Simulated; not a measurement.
# GaN: optical spectrum from first principles, part 2 of 2

Aim: the dielectric function of GaN, and the optical constants that follow from it.

DFT, PBE, plane-wave PAW, default files, scalar-relativistic, independent-particle optical response without local fields.

So far. Step 2 (Ground state and bands): There is a gap, 1.72 eV on the path, so no carriers' term is needed. The cell is left with a pressure of 5.0 GPa, as it stands unrelaxed at this level.

### 3. Spectrum (continued)

From ε follow the optical constants at some laser and lamp lines:

```tsv
wavelength (nm)	n	k	R (%)	1/α
1550	2.49	0.000	18.3	over 1 mm
1064	2.53	0.000	18.7	over 1 mm
800	2.60	0.000	19.8	130 µm
450	2.61	0.277	20.4	129 nm
405	2.61	0.298	20.4	108 nm
308	2.65	0.359	21.2	68 nm
193	3.01	1.355	32.8	11 nm
```

Rows near the edge hang on the gap, which this functional as a rule makes too small, and phonon-assisted absorption is left out.

The f-sum over the summed bands holds 8.3 of the cell's 18 electrons outside the frozen cores, 12 of which lie in bands more than 12 eV below the Fermi level, whose transitions come at higher energies. Up to 22 eV the strength has a mean oscillator energy of 8.5 eV, close to the main peak.

### 4. Static response with local fields

Perturbation theory gives the static response with local fields and the functional's kernel, and it needs no empty bands.

This step: DFT, PBE, plane-wave PAW, default files, scalar-relativistic, static field response by perturbation theory with local fields.

Contents of input.yaml:

```yaml
crystal:
  lattice:
    - [0.0, 2.2535006075, 2.2535006075]
    - [2.2535006075, 0.0, 2.2535006075]
    - [2.2535006075, 2.2535006075, 0.0]
  atoms:
    - { symbol: Ga, position: [0.0, 0.0, 0.0] }
    - { symbol: "N", position: [0.25, 0.25, 0.25] }
kpoints:
  mp_grid: { grid: [9, 9, 9] }
scf:
  occupations: { method: fixed }
hamiltonian:
  xc: pbe
  pseudopotentials: { kind: paw }
dielectric: {}
```

The run is started by

```console
> dft run input.yaml --threads 4 --pin off --max-ram 8192MiB --backend cpu --events-out ev --progress --plain --runs-dir out
```

Numbers of over 12 decimals in the logs are rounded to 6 here.

The program printed:

```text
[...]
Crystal: 2 atoms, lattice volume = 22.888 Å³
Basis set: ecut = 420 eV, 459 PW (Γ), exchange–correlation on 48×48×48 points (8 copies of the dense FFT grid, shifted against one another)
Bands: 13, of which v1, the nominal top of the filled ones, is band 9 counted from 1 (8 counted from 0)
Symmetry: 24 space group operations
k-points: 125 of 729 (irreducible under 4 space group operations, time reversal used)
[...]
SCF iter   1: F=—  HF=-4167.897660 eV  |F-HF|=—  |Δ(HF+E_count)|=         —  Δρ=6.25e-4  dr2=2.96e-5  ethr=1.77e-3  ⟨swp⟩=4.2  Hψ=7439  notcnv=0  defer=207
[...]
SCF iter   8: F=-4167.897981 eV  HF=-4167.897981 eV  |F-HF|=9.09e-13  |Δ(HF+E_count)|=  2.73e-12  Δρ=1.17e-7  dr2=1.62e-12  ethr=1.00e-12  ⟨swp⟩=3.8  Hψ=5264  notcnv=0
SCF 1 converged in 8 iterations: F = -4167.897981 eV  dr2 = 1.62e-12
[...]
DFPT response loops at Γ: preconditioner auto → none (the input reference at scf.mixing.eps_inf says where Resta's filter doesn't serve); β = 0.50; Broyden in place of MSR1
── the response to a field inside a basis, on 10×10×10 k-points: an SCF that follows is theirs, and a resumed run solves both again ──
Bands: 10, of which v1, the nominal top of the filled ones, is band 9 counted from 1 (8 counted from 0)
k-points: 110 of 1000 (irreducible under 6 space group operations, time reversal used)
[...]
Eigensolver: Dense (110 Hₖ)
SCF iter   1: F=—  HF=-4167.901093 eV  |F-HF|=—  |Δ(HF+E_count)|=         —  Δρ=5.89e-4  dr2=1.67e-5  ethr=1.00e-1
[...]
SCF iter   4: F=-4167.901110 eV  HF=-4167.901110 eV  |F-HF|=1.44e-8  |Δ(HF+E_count)|=   1.64e-6  Δρ=2.18e-5  dr2=5.75e-8  ethr=1.92e-8
SCF 1 converged in 4 iterations: F = -4167.901110 eV  dr2 = 5.75e-8
[...]
SCF converged after 8 iterations
Free energy (F): -4167.897981 eV
[...]
Internal energy: -4167.897981 eV  (E = F + TS)
E sigma→0 (E₀):  -4167.897981 eV
Fermi energy:    9.650015 eV
[...]
--- Band table (eV; the first three rows and the last of 125) ---
  k-point 0: bands = [... 5 lower, -3.5203, 9.6500, 9.6500, 9.6500, 11.3668, 19.9614, 19.9614, 19.9614]
  k-point 1: bands = [... 5 lower, -3.5217, 8.3627, 9.5205, 9.5205, 12.3565, 19.3711, 20.1564, 20.1564]
  k-point 2: bands = [... 5 lower, -3.5187, 6.3192, 9.2143, 9.2143, 13.4992, 18.5562, 20.4101, 20.4101]
  k-point 124: bands = [... 5 lower, -2.1492, 4.0506, 6.0212, 7.9245, 16.4225, 16.9057, 19.1309, 21.6731]
--- Dielectric response (ions clamped): 3 representative field directions + reference, inside a basis on a mesh of 1000 k-points (Σ response iterations 15) ---
  ε∞ (high-frequency dielectric tensor):
        5.964787    -0.000000    -0.000000
       -0.000000     5.964787     0.000000
       -0.000000     0.000000     5.964787
  Born effective charges Z* (e; rows j = field, columns β = displacement):
    site 0:
         2.67151   -0.00000   -0.00000
         0.00000    2.67151    0.00000
         0.00000    0.00000    2.67151
    site 1:
        -2.67151    0.00000    0.00000
        -0.00000   -2.67151   -0.00000
        -0.00000   -0.00000   -2.67151
  Z* charge neutrality: 5.413e-4 e pre-enforcement
  solved inside a basis spanned on kpoints, on 10×10×10 k-points, its susceptibility summed on 14×14×14: ε∞ is read to err by 1.8e-2, Z* by 1.4e-2 e (field_mesh: kpoints solves on kpoints); Z* is corrected for what the basis lacks
```

Run time: 9.1 s. Hardware: 4 threads of Intel Xeon Platinum 8375C at 2.90GHz (Ice Lake), shared host; peak memory 0.56 GiB.

Numbers from this step:

- electronic dielectric constant ε∞, mean over x, y and z (by symmetry where fewer were run): 5.965

ε∞ with local fields:

```
5.96 0.00 0.00
0.00 5.96 0.00
0.00 0.00 5.96
```

Diagonal elements. Born, by row:

```tsv
atom	Z*xx (e)	Z*yy (e)	Z*zz (e)
Ga1	2.672	2.672	2.672
N2	-2.672	-2.672	-2.672
```

Mean Born charges are Ga +2.67 and N -2.67, against formal valences of +3 and -3. They lie near the ionic values.

### 5. What came out

| Property | Result |
| --- | --- |
| gap on the path | 1.72 eV |
| least direct gap on the path | 1.72 eV |
| electronic dielectric constant ε∞, mean over x, y and z (by symmetry where fewer were run) (independent particles) | 6.09 |
| absorption onset, first axis (α over 10⁴ cm⁻¹, or the direct gap if that lies higher) | 1.74 eV |
| main peak of Im epsilon, first axis | 9.02 eV |
| photocurrent from vertical transitions in a film 500 nm thick on a perfect mirror (two passes), AM1.5G, no front reflection, all carriers collected | 20.8 mA/cm² |
| electronic dielectric constant ε∞, mean over x, y and z (by symmetry where fewer were run) (static response with local fields) | 5.96 |

In words: At this level (PBE, independent particles) GaN has ε∞ = 6.09 (5.96 with local fields) and n = 2.49 at 1550 nm; absorption sets in near 1.7 eV, and Im ε peaks at 9.0 eV. The gap on the path is direct, 1.72 eV. The absorption coefficient passes 10⁴ cm⁻¹ at 1.74 eV, inside the visible range. Distinct maxima of Im ε, read by a parabola through the highest points, lie at 7.26 eV (8.4), 9.02 eV (10.0) and 11.42 eV (8.2). The f-sum over the summed bands holds 8.3 of the cell's 18 electrons outside the frozen cores, 12 of which lie in bands more than 12 eV below the Fermi level, whose transitions come at higher energies. Up to 22 eV the strength has a mean oscillator energy of 8.5 eV, close to the main peak. With local fields and the functional's kernel the static response is 5.96 against 6.09 for independent particles (-2 %). In the base spectrum excitons and phonon-assisted transitions are missing, and so are local fields; PBE gaps are as a rule too small, which pulls the onset down and ε∞ up. In the base run ε includes the program's bounded estimate of what the bands above those summed add.

[Logs are printed without paths, hosts, clocks, repeated set-up lines and the standing remarks that a program may print on its own settings, such as how far it seeks lower states.]

[Hosts, paths, dates, database ids (printed as entryN), source tags and the programs' standing remarks are cut or masked in the printed files.]
